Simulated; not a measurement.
**In_Si (0) in a 72-atom cell of SiO2 (P3_121)**

How does the lattice of SiO2 (P3_121) respond to In_Si at charge 0, and which states lie at the filling edge? The model is a cell of 72 host atoms with 1 Si taken out and 1 In put in.

Program: an electronic-structure code. Level of theory: plane-wave PAW DFT, r2SCAN; relaxation and single points of a defect supercell. Results are calculated unless marked as measured.

## 1. The starting structure

The cell holds 72 atoms: 23 Si, 48 O and 1 In. Its edges and angles: a = 9.842 Å, b = 9.842 Å, c = 10.833 Å, α = 90.0°, β = 90.0°, γ = 120.0°. It derives from SiO2 (space group P3_121). Nearest the centre at fractional (0.266, 0.266, 0.500): In10 at 0.00 Å, O9 at 1.61 Å, O14 at 1.61 Å, O16 at 1.62 Å, O4 at 1.62 Å, Si30 at 3.06 Å, Si38 at 3.06 Å, Si12 at 3.06 Å.

Structure file:

```xyz
72
Lattice="9.8422 0.0000 0.0000 -4.9211 8.5236 0.0000 0.0000 0.0000 10.8331" Properties=species:S:1:pos:R:3 pbc="T T T"
Si    1.3066    2.2631    0.0000
Si   -1.1539    1.9987    3.6110
Si    2.3079    0.0000    1.8055
O     0.3072    1.7610    4.2497
O     0.7818    3.6474    0.6387
O    -1.0891    3.1152    2.4442
O     1.3715    1.1466    1.1668
O     3.2424    0.6144    2.9723
O     2.7678    2.5008    4.7778
In    1.3066    2.2631    5.4165
Si   -1.1539    1.9987    9.0276
Si    2.3079    0.0000    7.2220
O     0.3072    1.7610    9.6663
O     0.7818    3.6474    6.0552
O    -1.0891    3.1152    7.8608
O     1.3715    1.1466    6.5833
O     3.2424    0.6144    8.3889
O     2.7678    2.5008   10.1944
Si   -1.1539    6.5249    0.0000
Si   -3.6145    6.2605    3.6110
Si   -0.1527    4.2618    1.8055
O    -2.1533    6.0228    4.2497
O    -1.6787    7.9092    0.6387
O    -3.5496    7.3770    2.4442
O    -1.0891    5.4084    1.1668
O     0.7818    4.8762    2.9723
O     0.3072    6.7626    4.7778
Si   -1.1539    6.5249    5.4165
Si   -3.6145    6.2605    9.0276
Si   -0.1527    4.2618    7.2220
O    -2.1533    6.0228    9.6663
O    -1.6787    7.9092    6.0552
O    -3.5496    7.3770    7.8608
O    -1.0891    5.4084    6.5833
O     0.7818    4.8762    8.3889
O     0.3072    6.7626   10.1944
Si    6.2277    2.2631    0.0000
Si    3.7672    1.9987    3.6110
Si    7.2290    0.0000    1.8055
O     5.2283    1.7610    4.2497
O     5.7029    3.6474    0.6387
O     3.8320    3.1152    2.4442
O     6.2926    1.1466    1.1668
O     8.1635    0.6144    2.9723
O     7.6889    2.5008    4.7778
Si    6.2277    2.2631    5.4165
Si    3.7672    1.9987    9.0276
Si    7.2290    0.0000    7.2220
O     5.2283    1.7610    9.6663
O     5.7029    3.6474    6.0552
O     3.8320    3.1152    7.8608
O     6.2926    1.1466    6.5833
O     8.1635    0.6144    8.3889
O     7.6889    2.5008   10.1944
Si    3.7672    6.5249    0.0000
Si    1.3066    6.2605    3.6110
Si    4.7684    4.2618    1.8055
O     2.7678    6.0228    4.2497
O     3.2424    7.9092    0.6387
O     1.3715    7.3770    2.4442
O     3.8320    5.4084    1.1668
O     5.7029    4.8762    2.9723
O     5.2283    6.7626    4.7778
Si    3.7672    6.5249    5.4165
Si    1.3066    6.2605    9.0276
Si    4.7684    4.2618    7.2220
O     2.7678    6.0228    9.6663
O     3.2424    7.9092    6.0552
O     1.3715    7.3770    7.8608
O     3.8320    5.4084    6.5833
O     5.7029    4.8762    8.3889
O     5.2283    6.7626   10.1944
```

The host's dielectric constants go in as inputs: (2.49, 2.49, 2.52) for the electrons alone, (4.64, 4.64, 4.86) with the ions, computed on the host (DFPT, PBEsol, on the r2SCAN cell), and a cell off the functional's own equilibrium shifts the ionic part.

The cell's shortest repeat is 9.8 Å.

The total moment is held at 1 μB.

## 2. Relaxation, r2SCAN

Each atom starts 0.05 Å or so off its site in a random direction: a symmetric start keeps its symmetry, and would miss off-centre moves and Jahn–Teller distortions. Forces are taken at one point at (¼, ¼, ¼). The electron count is odd, so at least one spin is unpaired; this run locks the moment at 1 μB.

q0_M1.relax/input.yaml

```yaml
crystal:
  lattice:
    - [4.92110207, 0.0, 0.0]
    - [-2.46055103, 4.2617994, 0.0]
    - [0.0, 0.0, 5.41653476]
  atoms:
    - { symbol: Si, position: [0.53102872, 0.53102872, 0.0] }
    - { symbol: Si, position: [0.0, 0.46897128, 0.66666667] }
    - { symbol: Si, position: [0.46897128, 0.0, 0.33333333] }
    - { symbol: O, position: [0.26903805, 0.413213, 0.78458424] }
    - { symbol: O, position: [0.586787, 0.85582505, 0.11791757] }
    - { symbol: O, position: [0.14417495, 0.73096195, 0.4512509] }
    - { symbol: O, position: [0.413213, 0.26903805, 0.21541576] }
    - { symbol: O, position: [0.73096195, 0.14417495, 0.5487491] }
    - { symbol: O, position: [0.85582505, 0.586787, 0.88208243] }
  supercell: [2, 2, 2]
  defects: [{ substitution: { at: 9, symbol: In } }]
basis:
  ecutwfc: 500
  xc_grid: 2
hamiltonian:
  xc: r2scan
  pseudopotentials: { kind: paw, paw: { folder: soft_1 } }
kpoints:
  mp_grid: { grid: [1, 1, 1], shift: [0.25, 0.25, 0.25] }
magnetization:
  spin_polarized: true
  initial_magnetization: 1
  spin_locking: { lock_magnetization: hard }
scf:
  occupations: { method: fixed }
  max_iter: 100
output:
  forces: true
  charged_corrections: { epsilon: [2.49, 2.49, 2.52], static_epsilon: [4.64, 4.64, 4.86] }
relax:
  f_tol: 0.02
  max_steps: 80
  random_displacement: { amplitude: 0.05, seed: 48 }
checkpoint:
  write: "../q0_M1.relax.run"
  compress: false
  write_wavefunctions: true
  write_every: 100000
```

Launch:

```sh
> dft run input.yaml --threads 4 --pin off --max-ram 15073MiB --backend cpu --events-out ev --progress --plain --runs-dir out
```

Numbers of over 12 decimals in the logs are rounded to 6 here.

What it wrote:

```text
[... repeated set-up lines and file paths are left out, and long positions are rounded to six places ...]
Warning: This run holds its total moment fixed (magnetization.spin_locking.lock_magnetization: hard) and mixes its density by anderson or broyden (scf.mixing.algorithm, typed or taken by auto). [...]
Engine: dft, x86_64-unknown-linux-gnu
Pseudopotentials: kind: paw
Pseudopotential: Si, paw, valence charge 4, recommended cutoff 500 eV (meta_gga), soft_1/Si.paw
Pseudopotential: O, paw, valence charge 6, recommended cutoff 500 eV (meta_gga), soft_1/O.paw
Pseudopotential: In, paw, valence charge 13, recommended cutoff 500 eV (meta_gga), soft_1/In.paw
Functional definition: r2SCAN
  parameter k0 = 0.174
  parameter k1 = 0.065
  parameter a1 = 4.9479
  exchange = r2scan_x(k0 = k0, k1 = k1, a1 = a1)
  correlation = r2scan_c
Crystal: 72 atoms, lattice volume = 908.797 Å³
Basis set: ecut = 500 eV, 23025 PW (Γ), exchange–correlation on 144×144×160 points (8 copies of the dense FFT grid, shifted against one another)
Bands: 269, of which v1, the nominal top of the filled ones, is band 197 counted from 1 (196 counted from 0)
Symmetry: 1 space group operations
k-points: 1
Non-local potential: Si, projectors of the file, l = 0: 2, l = 1: 2, l = 2: 1
Non-local potential: O, projectors of the file, l = 0: 2, l = 1: 2, l = 2: 1
Non-local potential: In, projectors of the file, l = 0: 2, l = 1: 2, l = 2: 2, l = 3: 1
PAW form: soft (Blöchl's): semilocal exchange-correlation on the pseudo side does not see the compensation charge
PAW frozen core: Si, regenerated for the run's functional (the file was generated under x = pbe(κ = 0.804, μ = 0.219515), c = pbe(β = 0.066725))
PAW frozen core: O, regenerated for the run's functional (the file was generated under x = pbe(κ = 0.804, μ = 0.219515), c = pbe(β = 0.066725))
PAW frozen core: In, regenerated for the run's functional (the file was generated under x = pbe(κ = 0.804, μ = 0.219515), c = pbe(β = 0.066725))
PAW one-centre angular grid: Si, 302 points (default); XC on 160 Gauss nodes
PAW one-centre angular grid: O, 302 points (default); XC on 160 Gauss nodes
PAW one-centre angular grid: In, 590 points (default); XC on 160 Gauss nodes
Initial density: superposition of atomic densities (chi_scale 0.1, normalization cell, long waves kept (reshape's long-wave potential 0.42 eV rms))
Starting moments: Σ|m| = 1 μB on 72 of 72 sites
Initial wavefunctions: pseudopotential atomic-orbital guess
Functional: x = r2scan, c = r2scan; τ floored in thin density (d = 2e-4 eV/Å³)
SCF iter   1: F=—  HF=-47706.037332 eV  |F-HF|=—  |Δ(HF+E_count)|=         —  Δρ=6.66e-2 (↑6.65e-2 ↓6.66e-2)  dr2=1.56e2  dr2_τ=4.25e0  dr2_m=3.04e-1  M=1.000 μB ∫|m|=1.039 μB  β_m=1.20  ethr=3.10e-3  ⟨swp⟩=5.0  Hψ=1950  notcnv=0  defer=140
preconditioner: auto → Resta (q_TF=auto, 2.373 Å⁻¹)  ε∞=2.6  [insulator: Δε(μ)=0.119 eV  Ē_g=19.401 eV  n_scr=212 (ndim 8)  ℏωp=24.4 eV  f_vac=0.004  ε∞_Penn≈2.6]
spin=Collinear: Resta preconditioning applied to the charge; magnetization (m = ρ↑ − ρ↓) channel mixes plain (no charge-response kernel on spin).
SCF iter   2: F=—  HF=-47674.747166 eV  |F-HF|=—  |Δ(HF+E_count)|=    3.13e1  Δρ=3.50e-2 (↑3.28e-2 ↓3.50e-2)  dr2=4.22e1  dr2_τ=4.75e-1  dr2_m=4.89e-1  M=1.000 μB ∫|m|=1.239 μB  β_m=1.20  ethr=3.10e-3  ⟨swp⟩=3.0  Hψ=960  notcnv=0  defer=140  κ⁻¹=1.0e0(r=1)
SCF iter   3: F=—  HF=-47671.103582 eV  |F-HF|=—  |Δ(HF+E_count)|=    3.64e0  Δρ=2.23e-2 (↑1.78e-2 ↓2.23e-2)  dr2=6.81e0  dr2_τ=1.86e-1  dr2_m=7.80e-1  M=1.000 μB ∫|m|=1.413 μB  β_m=1.20  ethr=3.10e-3  ⟨swp⟩=3.0  Hψ=939  notcnv=0  defer=139  κ⁻¹=2.2e-1(r=2)
SCF iter   4: F=—  HF=-47671.895166 eV  |F-HF|=—  |Δ(HF+E_count)|=   7.92e-1  Δρ=1.31e-2 (↑1.29e-2 ↓1.31e-2)  dr2=3.16e0  dr2_τ=6.04e-2  dr2_m=8.05e-3  M=1.000 μB ∫|m|=1.216 μB  β_m=1.20  ethr=1.73e-3  ⟨swp⟩=2.0  Hψ=559  notcnv=0  defer=140  κ⁻¹=1.8e-2(r=3)
SCF iter   5: F=—  HF=-47672.232698 eV  |F-HF|=—  |Δ(HF+E_count)|=   3.38e-1  Δρ=6.38e-3 (↑6.34e-3 ↓6.38e-3)  dr2=6.81e-1  dr2_τ=1.58e-2  dr2_m=5.33e-3  M=1.000 μB ∫|m|=1.133 μB  β_m=1.20  ethr=8.04e-4  ⟨swp⟩=3.5  Hψ=746  notcnv=0  defer=141  κ⁻¹=5.9e-3(r=4)
SCF iter   6: F=—  HF=-47672.378754 eV  |F-HF|=—  |Δ(HF+E_count)|=   1.46e-1  Δρ=2.56e-3 (↑2.18e-3 ↓2.56e-3)  dr2=1.04e-1  dr2_τ=2.59e-3  dr2_m=4.95e-3  M=1.000 μB ∫|m|=1.137 μB  β_m=1.20  ethr=1.73e-4  ⟨swp⟩=2.5  Hψ=559  notcnv=0  defer=141  κ⁻¹=1.3e-3(r=5)
SCF iter   7: F=—  HF=-47672.411859 eV  |F-HF|=—  |Δ(HF+E_count)|=   3.31e-2  Δρ=7.83e-4 (↑7.13e-4 ↓7.83e-4)  dr2=1.43e-2  dr2_τ=3.08e-4  dr2_m=2.66e-4  M=1.000 μB ∫|m|=1.123 μB  β_m=1.20  ethr=2.65e-5  ⟨swp⟩=2.5  Hψ=740  notcnv=0  defer=141  κ⁻¹=1.7e-4(r=6)
SCF iter   8: F=—  HF=-47672.416189 eV  |F-HF|=—  |Δ(HF+E_count)|=   4.33e-3  Δρ=4.66e-4 (↑4.66e-4 ↓4.63e-4)  dr2=4.56e-3  dr2_τ=1.45e-4  dr2_m=1.60e-4  M=1.000 μB ∫|m|=1.119 μB  β_m=1.20  ethr=3.65e-6  ⟨swp⟩=2.0  Hψ=747  notcnv=0  defer=141  κ⁻¹=7.4e-5(r=7)
SCF iter   9: F=—  HF=-47672.419460 eV  |F-HF|=—  |Δ(HF+E_count)|=   3.27e-3  Δρ=3.30e-4 (↑2.89e-4 ↓3.30e-4)  dr2=2.15e-3  dr2_τ=4.89e-5  dr2_m=5.55e-5  M=1.000 μB ∫|m|=1.119 μB  β_m=1.20  ethr=1.16e-6  ⟨swp⟩=2.0  Hψ=542  notcnv=0  defer=141  κ⁻¹=7.5e-6(r=8)
SCF iter  10: F=—  HF=-47672.420526 eV  |F-HF|=—  |Δ(HF+E_count)|=   1.07e-3  Δρ=1.98e-4 (↑1.51e-4 ↓1.98e-4)  dr2=5.56e-4  dr2_τ=2.02e-5  dr2_m=6.58e-5  M=1.000 μB ∫|m|=1.119 μB  β_m=1.20  ethr=5.47e-7  ⟨swp⟩=2.0  Hψ=748  notcnv=0  defer=141  κ⁻¹=7.7e-6(r=8)
SCF iter  11: F=—  HF=-47672.420948 eV  |F-HF|=—  |Δ(HF+E_count)|=   4.22e-4  Δρ=6.28e-5 (↑5.51e-5 ↓6.28e-5)  dr2=7.69e-5  dr2_τ=1.70e-6  dr2_m=3.63e-6  M=1.000 μB ∫|m|=1.119 μB  β_m=1.20  ethr=1.41e-7  ⟨swp⟩=2.0  Hψ=745  notcnv=0  defer=141  κ⁻¹=3.5e-5(r=8)
SCF iter  12: F=—  HF=-47672.420993 eV  |F-HF|=—  |Δ(HF+E_count)|=   4.45e-5  Δρ=3.00e-5 (↑3.00e-5 ↓2.97e-5)  dr2=2.21e-5  dr2_τ=4.49e-7  dr2_m=1.13e-7  M=1.000 μB ∫|m|=1.119 μB  β_m=1.20  ethr=1.96e-8  ⟨swp⟩=2.0  Hψ=750  notcnv=0  defer=141  κ⁻¹=9.0e-6(r=8)
SCF iter  13: F=—  HF=-47672.421009 eV  |F-HF|=—  |Δ(HF+E_count)|=   1.57e-5  Δρ=1.61e-5 (↑1.52e-5 ↓1.61e-5)  dr2=5.40e-6  dr2_τ=1.46e-7  dr2_m=1.47e-7  M=1.000 μB ∫|m|=1.119 μB  β_m=1.20  ethr=2.54e-9  ⟨swp⟩=4.0  Hψ=1408  notcnv=0  κ⁻¹=7.2e-6(r=8)
SCF iter  14: F=-47672.421014 eV  HF=-47672.421012 eV  |F-HF|=1.32e-6  |Δ(HF+E_count)|=   3.67e-6  Δρ=8.55e-6 (↑8.00e-6 ↓8.55e-6)  dr2=1.52e-6  dr2_τ=4.46e-8  dr2_m=5.22e-8  M=1.000 μB ∫|m|=1.119 μB  ethr=1.37e-9  ⟨swp⟩=3.0  Hψ=1280  notcnv=0
SCF 1 converged in 14 iterations: F = -47672.421014 eV  dr2 = 1.52e-6
[...]
SCF iter   9: F=—  HF=-47687.375626 eV  |F-HF|=—  |Δ(HF+E_count)|=   7.42e-4  Δρ=1.96e-5 (↑1.31e-5 ↓1.96e-5)  dr2=6.09e-6  dr2_τ=1.05e-7  dr2_m=4.03e-7  M=1.000 μB ∫|m|=1.164 μB  β_m=1.20  ethr=1.33e-8  ⟨swp⟩=2.0  Hψ=404  notcnv=0  defer=136  κ⁻¹=4.5e-6(r=8)
SCF iter  10: F=—  HF=-47687.375627 eV  |F-HF|=—  |Δ(HF+E_count)|=   1.17e-6  Δρ=4.28e-5 (↑7.83e-6 ↓4.28e-5)  dr2=2.59e-5  dr2_τ=4.14e-7  dr2_m=3.55e-6  M=1.000 μB ∫|m|=1.164 μB  β_m=1.20  ethr=1.55e-9  ⟨swp⟩=2.0  Hψ=705  notcnv=0  defer=136  κ⁻¹=1.2e-5(r=8)
SCF iter  11: F=—  HF=-47687.375627 eV  |F-HF|=—  |Δ(HF+E_count)|=   5.55e-8  Δρ=2.37e-5 (↑3.30e-6 ↓2.37e-5)  dr2=7.71e-6  dr2_τ=1.26e-7  dr2_m=1.10e-6  M=1.000 μB ∫|m|=1.164 μB  β_m=1.20  ethr=1.55e-9  ⟨swp⟩=2.0  Hψ=701  notcnv=0  defer=136  κ⁻¹=1.0e-5(r=8)
SCF iter  12: F=—  HF=-47687.375627 eV  |F-HF|=—  |Δ(HF+E_count)|=   7.16e-8  Δρ=2.62e-6 (↑1.59e-6 ↓2.62e-6)  dr2=1.23e-7  dr2_τ=2.45e-9  dr2_m=1.10e-8  M=1.000 μB ∫|m|=1.164 μB  β_m=1.20  ethr=1.55e-9  ⟨swp⟩=1.5  Hψ=403  notcnv=0  defer=136  κ⁻¹=2.3e-6(r=8)
SCF iter  13: F=—  HF=-47687.375627 eV  |F-HF|=—  |Δ(HF+E_count)|=   4.28e-8  Δρ=3.72e-6 (↑9.59e-7 ↓3.72e-6)  dr2=2.15e-7  dr2_τ=3.22e-9  dr2_m=2.48e-8  M=1.000 μB ∫|m|=1.164 μB  β_m=1.20  ethr=2.54e-11  ⟨swp⟩=3.5  Hψ=1340  notcnv=0  κ⁻¹=4.1e-7(r=8)
SCF iter  14: F=—  HF=-47687.375627 eV  |F-HF|=—  |Δ(HF+E_count)|=   2.04e-8  Δρ=3.27e-6 (↑5.52e-7 ↓3.27e-6)  dr2=1.50e-7  dr2_τ=2.39e-9  dr2_m=2.12e-8  M=1.000 μB ∫|m|=1.164 μB  β_m=1.20  ethr=3.12e-11  ⟨swp⟩=1.5  Hψ=550  notcnv=0  defer=136  κ⁻¹=2.6e-7(r=8)
SCF iter  15: F=—  HF=-47687.375627 eV  |F-HF|=—  |Δ(HF+E_count)|=   3.05e-9  Δρ=1.54e-6 (↑2.84e-7 ↓1.54e-6)  dr2=3.28e-8  dr2_τ=5.41e-10  dr2_m=4.76e-9  M=1.000 μB ∫|m|=1.164 μB  β_m=1.20  ethr=2.54e-11  ⟨swp⟩=2.0  Hψ=1253  notcnv=0  κ⁻¹=6.6e-7(r=8)
SCF iter  16: F=—  HF=-47687.375627 eV  |F-HF|=—  |Δ(HF+E_count)|=  7.79e-10  Δρ=1.08e-6 (↑1.24e-7 ↓1.08e-6)  dr2=1.55e-8  dr2_τ=2.50e-10  dr2_m=2.35e-9  M=1.000 μB ∫|m|=1.164 μB  β_m=1.20  ethr=8.36e-12  ⟨swp⟩=2.0  Hψ=890  notcnv=0  κ⁻¹=3.4e-6(r=8)
SCF iter  17: F=—  HF=-47687.375627 eV  |F-HF|=—  |Δ(HF+E_count)|=  5.09e-11  Δρ=6.57e-7 (↑6.09e-8 ↓6.57e-7)  dr2=6.38e-9  dr2_τ=9.26e-11  dr2_m=8.68e-10  M=1.000 μB ∫|m|=1.164 μB  β_m=1.20  ethr=3.95e-12  ⟨swp⟩=2.0  Hψ=938  notcnv=0  κ⁻¹=1.5e-6(r=8)
SCF iter  18: F=-47687.375627 eV  HF=-47687.375627 eV  |F-HF|=2.18e-11  |Δ(HF+E_count)|=  6.55e-11  Δρ=4.60e-8 (↑4.49e-8 ↓4.60e-8)  dr2=5.67e-11  dr2_τ=8.94e-13  dr2_m=2.43e-12  M=1.000 μB ∫|m|=1.164 μB  ethr=1.62e-12  ⟨swp⟩=1.0  Hψ=546  notcnv=0
SCF 10 converged in 18 iterations: F = -47687.375627 eV  dr2 = 5.67e-11
relax step  10: F+E_penalty+E_count = -47687.37562663 eV  Δ(F+E_penalty+E_count) = -6.194e-5 eV  max|allowed force component| = 1.415e-2 eV/Å  Δτ_max = 0.0102 Å  (18 SCF iters, accepted)
NSCF: frozen V_eff on 1 k-points
the band table was solved once a step of the walk had ended and its energy, with any forces and stress, was formed, with the checks that follow a solve (2908 applications of the Hamiltonian). They found nothing against the state; [...]
iter 1 solved again at ethr=1.00e-12 eV; its pass at ethr=3.10e-3 eV (dr2=8.49e-11 eV) is discarded
SCF iter   1: F=—  HF=-47687.375627 eV  |F-HF|=—  |Δ(HF+E_count)|=         —  Δρ=4.82e-8 (↑4.43e-8 ↓4.82e-8)  dr2=5.78e-11  dr2_τ=9.40e-13  dr2_m=1.72e-12  M=1.000 μB ∫|m|=1.164 μB  β_m=1.20  ethr=1.00e-12  ⟨swp⟩=2.0  Hψ=1890  notcnv=0
SCF iter   2: F=-47687.375627 eV  HF=-47687.375627 eV  |F-HF|=3.64e-11  |Δ(HF+E_count)|=  7.28e-12  Δρ=3.68e-8 (↑3.25e-8 ↓3.68e-8)  dr2=3.64e-11  dr2_τ=4.49e-13  dr2_m=9.17e-13  M=1.000 μB ∫|m|=1.164 μB  ethr=1.00e-12  ⟨swp⟩=1.0  Hψ=546  notcnv=0
SCF 11 converged in 2 iterations: F = -47687.375627 eV  dr2 = 3.64e-11
NSCF: frozen V_eff on 1 k-points
the band table was solved once a step of the walk had ended and its energy, with any forces and stress, was formed, with the checks that follow a solve (1860 applications of the Hamiltonian). They found nothing against the state; [...]
SCF converged after 2 iterations
Stability not checked: this state was not tested for a lower state beside it, because the mixer in use, unlike msr1, does not test its closes by its own steps (another_mixer; see scf.mixing.algorithm and scf.lower_state_search)
Magnetization: 1.0000 μB (197.0000 up, 196.0000 down)
Absolute magnetization: 1.1647 μB (∫|ρ↑−ρ↓|, with the PAW one-centre terms)
Spin contamination: 0.0030 ħ² per cell (⟨S²⟩ above its minimum at these occupations)
Per-site moments (μB) at R_I (Å): [(-0.000227279, 0.666535), (-0.00112572, 0.660782), (-9.301692385165179e-5, 0.664864), [... 69 left out ...]
Free energy (F): -47687.375627 eV
Harris-Foulkes:  -47687.375627 eV  (|F-HF|=3.64e-11)
Internal energy: -47687.375627 eV  (E = F + TS)
E sigma→0 (E₀):  -47687.375627 eV
Fermi energy:    2.455267 (↑ 2.209236, ↓ 2.455267) eV
--- Per-component energies (eV) ---
  E_band       = -1938.835060
  E_kinetic    = 9568.426096
  E_local      = -24482.979933  (includes V_loc(G=0)·N_el)
  E_nonlocal   = 3301.881803
  E_hartree    = 9049.707673
  E_xc         = -4796.077878
  E_vxc        = -6259.904890  (∫ρ·V_xc dr)
  E_paw        = -24123.426924  (= ΣΔE_a)
  E_vpaw       = -2558.300535  (= ΣTr[D̂ρ^β])
  E_aug_tail   = 0.013526  (compensation charges beyond the density's cutoff)
  E_vtau       = 392.613522  (kinetic-family band-sum trace: ∫τ·v_τ [+ j·A + Jᵃ·Aᵃ] dr)
  E_ewald      = -16202.594403
  E_core_change = -2.325586  (= ΣΔE_core)
  E_smearing   = -0.000000  (= −TS)
  E_closure    = 0.000000  (closes the sum)
  Σ components = -47687.375627   (vs F -47687.375627, Δ=0.00e0)
--- Forces (eV/Å), atoms counted from 1 ---
  atom   1  Si    -0.00025110     0.00160269    -0.00035505
  atom   2  Si     0.01046580     0.00183641     0.00390894
  [... 1 atom left out ...]
  atom   4  O     -0.00161856     0.00102939     0.00055095
  [... 4 atoms left out ...]
  atom   9  O     -0.00726203     0.00325116     0.00056935
  atom  10  In     0.01072250    -0.01414912    -0.01191475
  [... 1 atom left out ...]
  atom  12  Si    -0.00164665     0.00147141     0.00293221
  [... 1 atom left out ...]
  atom  14  O     -0.00239703     0.00801969    -0.00041442
  [... 1 atom left out ...]
  atom  16  O     -0.00027684    -0.00106323     0.00157664
  [... 13 atoms left out ...]
  atom  30  Si    -0.01120267     0.00956115     0.00831316
  [... 1 atom left out ...]
  atom  32  O      0.00040199    -0.00158024    -0.00315988
  [... 5 atoms left out ...]
  atom  38  Si    -0.00274004    -0.00178907    -0.00023338
  [... 34 atoms left out ...]
  max |Σ_I F_I| component: 8.57e-4 eV/Å
--- Band table (eV) ---
  k-point 0 ↑: bands = ["-18.0184", "-17.8880", "-17.8429", "-17.7895", [... 261 left out ...] "15.0103", "15.0344", "15.1232", "15.1707"]
  k-point 0 ↓: bands = ["-18.0063", "-17.8707", "-17.8285", "-17.7789", [... 261 left out ...] "15.0175", "15.0501", "15.1301", "15.1820"]
--- Relaxed structure (10 steps of the walk, 10 accepted, 0 SCFs on fresh bases) ---
  F+E_penalty+E_count = -47687.37562663 eV   max|allowed force component| = 1.415e-2 eV/Å
  atoms:
    - { symbol: Si, position: [0.272818, 0.272526, 0.000148] }
    - { symbol: Si, position: [-0.003274, 0.223580, 0.323039] }
    [... 1 atom left out ...]
    - { symbol: O, position: [0.133233, 0.187253, 0.359124] }
    [... 4 atoms left out ...]
    - { symbol: O, position: [0.490162, 0.315111, 0.442034] }
    - { symbol: In, position: [0.284696, 0.284353, 0.499623] }
    [... 1 atom left out ...]
    - { symbol: Si, position: [0.223825, -0.003272, 0.677419] }
    [... 1 atom left out ...]
    - { symbol: O, position: [0.314487, 0.489199, 0.558306] }
    [... 1 atom left out ...]
    - { symbol: O, position: [0.187699, 0.133286, 0.640638] }
    [... 13 atoms left out ...]
    - { symbol: Si, position: [0.231355, 0.522084, 0.672066] }
    [... 1 atom left out ...]
    - { symbol: O, position: [0.286135, 0.943535, 0.557501] }
    [... 5 atoms left out ...]
    - { symbol: Si, position: [0.522632, 0.231287, 0.328573] }
    [... 34 atoms left out ...]
```

Wall time 11 min (4 threads of Intel Xeon Platinum 8375C at 2.90GHz (Ice Lake), shared host); peak memory 3.8 GiB; 41 min of CPU time.

The steps of the relaxation:

```csv
step,energy less that of the first step (eV),largest force component (eV/Å)
1,0.0000,17.5855
2,-10.9197,5.2434
3,-14.0137,1.3135
4,-14.7907,0.3614
5,-14.8728,0.9530
6,-14.9458,0.1688
7,-14.9531,0.0688
8,-14.9543,0.0326
9,-14.9546,0.0202
10,-14.9546,0.0142
```

The atoms that moved most (Å, from the sites as typed, ahead of the random displacement, the mean shift of all atoms taken out):

```csv
atom,dx,dy,dz,length
O9,0.506,0.190,0.009,0.541
O14,-0.093,0.528,-0.009,0.536
O4,0.083,-0.160,-0.361,0.404
O16,-0.180,-0.005,0.355,0.397
O40,0.281,-0.069,-0.150,0.326
O34,-0.198,0.209,0.151,0.325
Si38,0.239,-0.022,-0.054,0.246
Si30,-0.139,0.194,0.056,0.245
```

The largest force component ends at 0.0142 eV/Å, within the tolerance of 0.02 eV/Å. The energy fell by 14.95 eV, counted from the randomly displaced start.

Neighbours of In10 at the end:

```csv
atom,distance (Å)
O9,1.990
O14,1.991
O4,2.007
O16,2.009
Si2,3.218
Si12,3.223
Si38,3.227
Si30,3.235
```

(Continued in part 2 of 2.)

[Logs are printed without paths, hosts, clocks, repeated set-up lines and the standing remarks that a program may print on its own settings, such as how far it seeks lower states.]

[Hosts, paths, dates, database ids (printed as entryN), source tags and the programs' standing remarks are cut or masked in the printed files.]

[A defect's name tells the site on which it was built; relaxed atoms can leave that site.]

[For some hosts the program warned that the k-mesh of the response run may be too coarse for force constants and the static dielectric constant; such warnings are not shown here.]
